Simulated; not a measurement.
# CaO (Lime, Fm-3m) under uniaxial strain along [001], part 2 of 3

Aim: how do the optical modes of CaO (Lime, Fm-3m) shift and split under this strain?

DFT LDA, scalar-relativistic, plane waves, PAW; PAW set soft_1.

So far. Step 3 (Tight relaxation): The forces vanish by symmetry and the pressure is -0.003 GPa, within the tolerances set. The cell now holds 13.04 Å³/atom.

**4. Modes at rest**

The modes at rest are the reference of the series, and the response to a field gives the dielectric tensor and the Born charges.

input.yaml

```yaml
crystal:
  lattice:
    - [0.0, 2.3536805521, 2.3536805521]
    - [2.3536805521, 0.0, 2.3536805521]
    - [2.3536805521, 2.3536805521, 0.0]
  atoms:
    - { symbol: O, position: [0.5, 0.5, 0.5] }
    - { symbol: Ca, position: [0.0, 0.0, 0.0] }
kpoints:
  mp_grid: { grid: [8, 8, 8] }
hamiltonian:
  xc: lda
  pseudopotentials: { kind: paw, paw: { folder: soft_1 }, xc_functional: pbe }
scf:
  occupations: { method: fixed }
output:
  eigenvalues: true
phonons:
  method: dfpt
  dielectric: true
  rigid_motions: translations
```

Launch:

```console
> dft run input.yaml --threads 4 --pin off --max-ram 10240MiB --backend cpu --events-out ev --progress --plain --runs-dir out
```

Numbers of over 12 decimals in the logs are rounded to 6 here.

What it wrote:

```text
[...]
Crystal: 2 atoms, lattice volume = 26.078 Å³
Basis set: ecut = 420 eV, 531 PW (Γ), exchange–correlation on 48×48×48 points (8 copies of the dense FFT grid, shifted against one another)
Bands: 12, of which v1, the nominal top of the filled ones, is band 8 counted from 1 (7 counted from 0)
Symmetry: 48 space group operations
k-points: 59 of 512 (irreducible under 8 space group operations, time reversal used)
[...]
SCF iter   1: F=—  HF=-2332.354627 eV  |F-HF|=—  |Δ(HF+E_count)|=         —  Δρ=1.11e-1  dr2=2.89e0  ethr=3.10e-3  ⟨swp⟩=4.0  Hψ=4151  notcnv=0  defer=6
[...]
SCF iter   9: F=-2331.648079 eV  HF=-2331.648079 eV  |F-HF|=3.64e-12  |Δ(HF+E_count)|=  2.23e-11  Δρ=1.01e-7  dr2=2.91e-12  ethr=1.00e-12  ⟨swp⟩=7.2  Hψ=4286  notcnv=0
SCF 1 converged in 9 iterations: F = -2331.648079 eV  dr2 = 2.91e-12
[...]
DFPT response loops at Γ: preconditioner auto → none (the input reference at scf.mixing.eps_inf says where Resta's filter doesn't serve); β = 0.50; Broyden in place of MSR1
── the response to a field inside a basis, on 8×8×8 k-points: an SCF that follows is theirs, and a resumed run solves both again ──
Bands: 9, of which v1, the nominal top of the filled ones, is band 8 counted from 1 (7 counted from 0)
k-points: 60 of 512 (irreducible under 12 space group operations)
[...]
Eigensolver: Dense (60 Hₖ)
SCF iter   1: F=—  HF=-2331.649956 eV  |F-HF|=—  |Δ(HF+E_count)|=         —  Δρ=5.84e-4  dr2=1.29e-5  ethr=1.00e-1
[...]
SCF iter   4: F=-2331.649954 eV  HF=-2331.649954 eV  |F-HF|=1.04e-9  |Δ(HF+E_count)|=   9.20e-7  Δρ=1.41e-5  dr2=1.48e-8  ethr=2.56e-8
SCF 1 converged in 4 iterations: F = -2331.649954 eV  dr2 = 1.48e-8
[...]
SCF converged after 9 iterations
Free energy (F): -2331.648079 eV
[...]
Internal energy: -2331.648079 eV  (E = F + TS)
E sigma→0 (E₀):  -2331.648079 eV
Fermi energy:    8.007815 eV
[...]
--- Band table (eV; the first three rows and the last of 59) ---
  k-point 0: bands = [... 4 lower, -7.3202, 8.0078, 8.0078, 8.0078, 13.0990, 14.2775, 14.2775, 14.2775]
  k-point 1: bands = [... 4 lower, -7.0142, 7.4393, 7.7681, 7.7681, 13.7918, 14.2416, 14.5682, 14.5682]
  k-point 2: bands = [... 4 lower, -6.4388, 6.3622, 7.2602, 7.2602, 14.3292, 15.2787, 15.3343, 15.3343]
  k-point 58: bands = [... 4 lower, -6.5413, 6.5980, 6.9379, 6.9379, 14.3960, 14.3960, 16.8291, 17.9781]
--- Phonons (Γ-DFPT): 2 representative perturbations + reference, on 59 of 512 k-points (Σ response iterations 7) ---
  k mesh reduced under 8 symmetry operations, with k and −k counted as one. Each operation leaves every solved perturbation unchanged. A smaller set is not considered because the run solves the response to a homogeneous field
  ASR residual: 7.795e-5 → 0.000e0 eV/Å²; symmetrization residual: 1.687e-8 eV/Å²
  ASR residual per site (eV/Å²): 7.80e-5 1.09e-5
  Γ frequencies (cm⁻¹): 0.00 0.00 0.00 290.66 290.66 290.66
  ε∞ (high-frequency dielectric tensor):
        3.881526     0.000000    -0.000000
        0.000000     3.881526     0.000000
       -0.000000     0.000000     3.881526
  ε⁰ (static dielectric tensor: ions relaxed, cell fixed):
       14.896847    -0.000000     0.000000
       -0.000000    14.896847    -0.000000
        0.000000    -0.000000    14.896847
  ε⁰ − ε∞ (ionic part):
       11.015321    -0.000000     0.000000
       -0.000000    11.015321    -0.000000
        0.000000    -0.000000    11.015321
  softest optical mode at Γ: 290.66 cm⁻¹; the repairs (sum rule, projections) moved no ω² at Γ by more than (1.15 cm⁻¹)²
  Born effective charges Z* (e; rows j = field, columns β = displacement):
    site 0:
        -2.37474   -0.00000    0.00000
         0.00000   -2.37474    0.00000
        -0.00000   -0.00000   -2.37474
    site 1:
         2.37474    0.00000   -0.00000
        -0.00000    2.37474   -0.00000
         0.00000    0.00000    2.37474
  Z* charge neutrality: 5.098e-4 e pre-enforcement
  solved inside a basis spanned on kpoints, on 8×8×8 k-points, its susceptibility summed on 12×12×12: ε∞ is read to err by 8.8e-3, Z* by 1.1e-2 e (field_mesh: kpoints solves on kpoints); Z* is corrected for what the basis lacks
  optical modes at Γ without the LO–TO term, one row a degenerate level:
      ω (cm⁻¹)  modes    IR ((D/Å)²/amu)
        290.66      3            34.1350
  optical modes at Γ + LO–TO along q̂ = [1.0000, 0.0000, 0.0000]:
      ω (cm⁻¹)  modes    IR ((D/Å)²/amu)
        290.66      2            22.7567
        569.42      1            11.3783
  optical modes at Γ + LO–TO along q̂ = [0.0000, 1.0000, 0.0000]:
      ω (cm⁻¹)  modes    IR ((D/Å)²/amu)
        290.66      2            22.7567
        569.42      1            11.3783
  optical modes at Γ + LO–TO along q̂ = [0.0000, 0.0000, 1.0000]:
      ω (cm⁻¹)  modes    IR ((D/Å)²/amu)
        290.66      2            22.7567
        569.42      1            11.3783
```

The job ended after 21 s (4 threads of Intel Xeon at 2.50GHz (Skylake/Cascade Lake), shared host; peak memory 0.4 GiB).

In the SCF lines HF is the Harris–Foulkes energy and dr2 the Hartree energy of the density residual, in eV; the loop may stop once dr2 is under the threshold and the program's other checks hold. Hψ counts applications of the Hamiltonian.

This step gave:

```
sum-rule residual before enforcement                    : 7.80e-5 eV/Å²
miss of the charge sum rule                             : 5.10e-4 e
estimated error of the dielectric tensor                : 0.008776
estimated error of the Born charges                     : 0.01084 e
point group                                             : m-3m
highest optical mode at the zone centre (no LO-TO term) : 290.7 cm⁻¹
lowest optical zone-centre mode                         : 290.7 cm⁻¹
mean high-frequency dielectric constant                 : 3.882
largest Born charge (third of the trace)                : -2.375 e
mean static dielectric constant                         : 14.90
top of the zone-centre spectrum with the field          : 569.4 cm⁻¹
```

Without the LO-TO term. Patterns of degenerate modes are one choice out of their space. Modes at Γ, with each element's share of the kinetic energy:

```
mode  frequency (cm⁻¹)  symmetry  O %  Ca %
   1               0.0  acoustic   29    71
   2               0.0  acoustic   29    71
   3               0.0  acoustic   29    71
   4             290.7       T1u   71    29
   5             290.7       T1u   71    29
   6             290.7       T1u   71    29
```

Displacements in mode 5 (290.7 cm⁻¹), the largest set to 1:
```
O1   0.00  1.00  0.00
Ca2  0.00 -0.40  0.00
```

Optical modes at the zone centre, without and with the macroscopic field of the longitudinal modes; each column is sorted by frequency, so a row need not hold one and the same mode. Modes with and without the field, by row:

```
rank among optical modes  no field (cm⁻¹)  q along (1, 0, 0) (cm⁻¹)
                       1            290.7                     290.7
                       2            290.7                     290.7
                       3            290.7                     569.4
```

Born charge (rows field, columns displacement) (e), principal values of the symmetric part by kind of site:

```
atom  atoms with these values    low  middle   high   mean
  O1                        1  -2.37   -2.37  -2.37  -2.37
 Ca2                        1   2.37    2.37   2.37   2.37
```

In full for O1:

```
-2.37  0.00  0.00
 0.00 -2.37  0.00
 0.00  0.00 -2.37
```

High-frequency dielectric tensor:

```
3.88 0.00 0.00
0.00 3.88 0.00
0.00 0.00 3.88
```

Static dielectric tensor (ions relaxed, fixed cell):

```
14.90  0.00  0.00
 0.00 14.90  0.00
 0.00  0.00 14.90
```

Transverse modes. Infrared lines, with heights relative to the strongest:

```
position (cm⁻¹)  label  relative intensity
            291    T1u                 100
```

Before it was imposed, the acoustic sum rule was missed by 7.8e-5 eV/Å² and the charge sum rule by 5.1e-4 e. Small misses are needed for a sound result but don't prove that mesh and cutoff are converged. The lowest optical mode is real, 291 cm⁻¹.

**5. Relaxation of a member: uniaxial strain of +4 % along [001]**

The cell takes a uniaxial strain of +4 % along [001]. The strained length and the angles are held, while the rest of the cell and the atoms relax.

input.yaml, the sections that differ from step 4:

```yaml
crystal:
  lattice:
    - [0.0, 2.3407940522, 2.4478277741]
    - [2.3407940522, 0.0, 2.4478277741]
    - [2.3407940522, 2.3407940522, 0.0]
  atoms:
    - { symbol: O, position: [0.5, 0.5, 0.5] }
    - { symbol: Ca, position: [0.0, 0.0, 0.0] }
  conventional_axes: [[-1, 1, 1], [1, -1, 1], [1, 1, -1]]
output:
  forces: true
  stress: true
  eigenvalues: true
relax:
  adjacent_minimum: "off"
  f_tol: 0.001
  max_steps: 60
  cell: { stress_tol: 0.01, fix: [c, angles] }
# kpoints, hamiltonian, scf: as in step 4
# phonons: removed
```

What it wrote:

```text
[...]
Crystal: 2 atoms, lattice volume = 26.825 Å³
Basis set: ecut = 420 eV, 533 PW (Γ)
Bands: 12, of which v1, the nominal top of the filled ones, is band 8 counted from 1 (7 counted from 0)
Symmetry: 16 space group operations
[...]
k-points: 59 of 512
[...]
k-point 58: bands = [... 4 lower, -7.3274, 6.2413, 7.4356, 7.4356, 11.2850, 16.0112, 16.8338, 17.4960]
--- Relaxed structure (4 steps of the walk, 4 accepted, 2 SCFs on fresh bases) ---
[...]
cell:  # Å, volume = 26.7351 Å³
    - [0.0, 2.336875, 2.4478277741]
    - [2.336875, 0.0, 2.4478277741]
    - [2.336875, 2.336875, 0.0]
  atoms:
    - { symbol: O, position: [0.5, 0.5, 0.5] }
    - { symbol: Ca, position: [0, 0, 0] }
[key lines of the parts left out:]
SCF converged after 6 iterations
Free energy (F): -2331.622077 eV
Fermi energy:    7.760114 eV
P = ⅓ Tr σ = -2.4649 GPa (-24.649 kbar)
```

Elapsed: 11 s, on 4 threads; peak memory 0.31 GiB; 19 s of CPU time.

Step by step:

```
step  energy less that of the first step (eV)  largest force component (eV/Å)  pressure (GPa)  volume (Å³)
   1                                   0.0000                          0.0000           -2.89        26.82
   2                                  -0.0003                          0.0000           -2.48        26.74
   3                                  -0.0004                          0.0000           -2.46        26.74
  4*                                  -0.0001                          0.0000           -2.48        26.74
   5                                  -0.0002                          0.0000           -2.46        26.74
  6*                                  -0.0002                          0.0000           -2.46        26.74
```

Relaxation steps marked * repeat the geometry before them on a plane-wave basis chosen anew for their cell, so energy and pressure can jump there.

Forces are held to the 16 operations that the run works with; a distortion that breaks them can't arise in this run.

```
conventional cell, symmetrised  before  after  change
                         a (Å)   3.310  3.305  -0.2 %
                         b (Å)   3.310  3.305  -0.2 %
                         c (Å)   4.896  4.896  -0.0 %
              volume (Å³/atom)   13.41  13.37  -0.3 %
```

Final coordinates:

```cif
data_structure
_symmetry_space_group_name_H-M 'P 1'
_symmetry_Int_Tables_number 1
_cell_length_a 3.3842
_cell_length_b 3.3842
_cell_length_c 3.3048
_cell_angle_alpha 60.773
_cell_angle_beta 60.773
_cell_angle_gamma 58.454
_cell_volume 26.74
loop_
_atom_site_label
_atom_site_type_symbol
_atom_site_fract_x
_atom_site_fract_y
_atom_site_fract_z
_atom_site_occupancy
O1 O 0.50000 0.50000 0.50000 1
Ca2 Ca 0.00000 0.00000 0.00000 1
```

This step gave:

```
pressure          : -2.465 GPa
gap on the k-mesh : 3.387 eV
volume per atom   : 13.37 Å³
```

The forces vanish by symmetry.

**6. Modes of this member: uniaxial strain of +4 % along [001]**

The zone-centre modes follow for uniaxial strain of +4 % along [001], with the response to a field.

input.yaml, the sections that differ from step 5:

```yaml
crystal:
  lattice:
    - [0.0, 2.336874759, 2.4478277741]
    - [2.336874759, 0.0, 2.4478277741]
    - [2.336874759, 2.336874759, 0.0]
  atoms:
    - { symbol: O, position: [0.5, 0.5, 0.5] }
    - { symbol: Ca, position: [0.0, 0.0, 0.0] }
output:
  eigenvalues: true
phonons:
  method: dfpt
  dielectric: true
  rigid_motions: translations
# kpoints, hamiltonian, scf: as in step 5
# relax: removed
```

What it wrote:

```text
[...]
Crystal: 2 atoms, lattice volume = 26.735 Å³
Basis set: ecut = 420 eV, 533 PW (Γ), exchange–correlation on 48×48×48 points (8 copies of the dense FFT grid, shifted against one another)
Bands: 12, of which v1, the nominal top of the filled ones, is band 8 counted from 1 (7 counted from 0)
Symmetry: 16 space group operations
k-points: 150 of 512 (irreducible under 2 space group operations, time reversal used)
[...]
SCF iter   1: F=—  HF=-2332.359502 eV  |F-HF|=—  |Δ(HF+E_count)|=         —  Δρ=1.12e-1  dr2=3.04e0  ethr=3.10e-3  ⟨swp⟩=4.0  Hψ=10588  notcnv=0  defer=8
[...]
SCF iter   8: F=-2331.622078 eV  HF=-2331.622078 eV  |F-HF|=6.68e-11  |Δ(HF+E_count)|=   1.27e-9  Δρ=5.67e-7  dr2=8.24e-11  ethr=1.00e-12  ⟨swp⟩=6.7  Hψ=12406  notcnv=0
SCF 1 converged in 8 iterations: F = -2331.622078 eV  dr2 = 8.24e-11
[...]
NSCF: frozen V_eff on 3 k-points
[...]
Bands: 9, of which v1, the nominal top of the filled ones, is band 8 counted from 1 (7 counted from 0)
k-points: 144 of 512 (irreducible under 4 space group operations)
[...]
Eigensolver: Dense (144 Hₖ)
SCF iter   1: F=—  HF=-2331.624049 eV  |F-HF|=—  |Δ(HF+E_count)|=         —  Δρ=5.80e-4  dr2=1.32e-5  ethr=1.00e-1
[...]
SCF iter   4: F=-2331.624046 eV  HF=-2331.624046 eV  |F-HF|=1.37e-9  |Δ(HF+E_count)|=   9.66e-7  Δρ=1.41e-5  dr2=1.54e-8  ethr=2.69e-8
SCF 1 converged in 4 iterations: F = -2331.624046 eV  dr2 = 1.54e-8
[...]
SCF converged after 8 iterations
Free energy (F): -2331.622078 eV
[...]
Internal energy: -2331.622078 eV  (E = F + TS)
E sigma→0 (E₀):  -2331.622078 eV
Fermi energy:    7.760120 eV
[...]
--- Band table (eV; the first three rows and the last of 150) ---
  k-point 0: bands = [... 4 lower, -7.5673, 7.6357, 7.7601, 7.7601, 12.5015, 13.7159, 14.0606, 14.0606]
  k-point 1: bands = [... 4 lower, -7.2887, 7.1496, 7.4600, 7.5222, 13.1842, 13.8537, 14.1810, 14.3249]
  k-point 2: bands = [... 4 lower, -6.7490, 6.1011, 6.9750, 7.0159, 13.9790, 14.6418, 14.9228, 15.0232]
  k-point 149: bands = [... 4 lower, -7.3273, 6.2413, 7.4356, 7.4356, 11.2850, 16.0112, 16.8338, 17.4960]
[...]
ASR residual: 2.797e-4 → 0.000e0 eV/Å²; symmetrization residual: 1.361e-6 eV/Å²
  ASR residual per site (eV/Å²): 2.80e-4 4.98e-5
  Γ frequencies (cm⁻¹): 0.00 0.00 0.00 181.26 313.11 313.11
  ε∞ (high-frequency dielectric tensor):
        3.881862     0.000000     0.000000
        0.000000     3.881862     0.000000
        0.000000     0.000000     3.829541
  ε⁰ (static dielectric tensor: ions relaxed, cell fixed):
       13.424475     0.000000     0.000000
        0.000000    13.424475     0.000000
        0.000000     0.000000    29.280956
  ε⁰ − ε∞ (ionic part):
        9.542613     0.000000     0.000000
        0.000000     9.542613     0.000000
        0.000000     0.000000    25.451415
[...]
Born effective charges Z* (e; rows j = field, columns β = displacement):
    site 0:
        -2.41081    0.00000    0.00000
         0.00000   -2.41081    0.00000
         0.00000    0.00000   -2.27930
    site 1:
         2.41081    0.00000    0.00000
         0.00000    2.41081    0.00000
         0.00000    0.00000    2.27930
  Z* charge neutrality: 1.084e-3 e pre-enforcement
[...]
optical modes at Γ without the LO–TO term, one row a degenerate level:
      ω (cm⁻¹)  modes    IR ((D/Å)²/amu)
        181.26      1            10.4822
        313.11      2            23.4532
  optical modes at Γ + LO–TO along q̂ = [1.0000, 0.0000, 0.0000]:
      ω (cm⁻¹)  modes    IR ((D/Å)²/amu)
        181.26      1            10.4822
        313.11      1            11.7266
        582.26      1            11.7266
  optical modes at Γ + LO–TO along q̂ = [0.0000, 1.0000, 0.0000]:
      ω (cm⁻¹)  modes    IR ((D/Å)²/amu)
        181.26      1            10.4822
        313.11      1            11.7266
        582.26      1            11.7266
  optical modes at Γ + LO–TO along q̂ = [0.0000, 0.0000, 1.0000]:
      ω (cm⁻¹)  modes    IR ((D/Å)²/amu)
        313.11      2            23.4532
        501.22      1            10.4822
```

The job ended after 49 s (4 threads; peak memory 0.52 GiB; 1.9 min of CPU time).

This step gave:

| Item | Value |
| --- | --- |
| sum-rule residual before enforcement | 2.80e-4 eV/Å² |
| miss of the charge sum rule | 0.001084 e |
| estimated error of the dielectric tensor | 0.008883 |
| estimated error of the Born charges | 0.01126 e |
| point group | 4/mmm |
| highest optical mode at the zone centre (no LO-TO term) | 313.1 cm⁻¹ |
| lowest optical zone-centre mode | 181.3 cm⁻¹ |
| mean high-frequency dielectric constant | 3.864 |
| largest Born charge (third of the trace) | -2.367 e |
| mean static dielectric constant | 18.71 |
| top of the zone-centre spectrum with the field | 582.3 cm⁻¹ |

Without the LO-TO term. Patterns of degenerate modes are one choice out of their space. Modes at Γ, with each element's share of the kinetic energy:

```
mode  frequency (cm⁻¹)  symmetry  O %  Ca %
   1               0.0  acoustic   29    71
   2               0.0  acoustic   29    71
   3               0.0  acoustic   29    71
   4             181.3       A2u   71    29
   5             313.1        Eu   71    29
   6             313.1        Eu   71    29
```

Displacements in mode 4 (181.3 cm⁻¹), the largest set to 1:
```
O1   0.00  0.00  1.00
Ca2  0.00  0.00 -0.40
```

Displacements in mode 6 (313.1 cm⁻¹), the largest set to 1:
```
O1   0.00  1.00  0.00
Ca2  0.00 -0.40  0.00
```

Transverse modes. Lines of the infrared spectrum (strongest = 100):

```
position (cm⁻¹)  label  relative intensity
            181    A2u                  45
            313     Eu                 100
```

Without the LO-TO term the lowest optical mode is real, 181 cm⁻¹, and the highest lies at 313.1 cm⁻¹.

(Part 2 of 3 ends here.)

[Logs are printed without paths, hosts, clocks, repeated set-up lines and the standing remarks that a program may print on its own settings, such as how far it seeks lower states.]

[Hosts, paths, dates, database ids (printed as entryN), source tags and the programs' standing remarks are cut or masked in the printed files.]
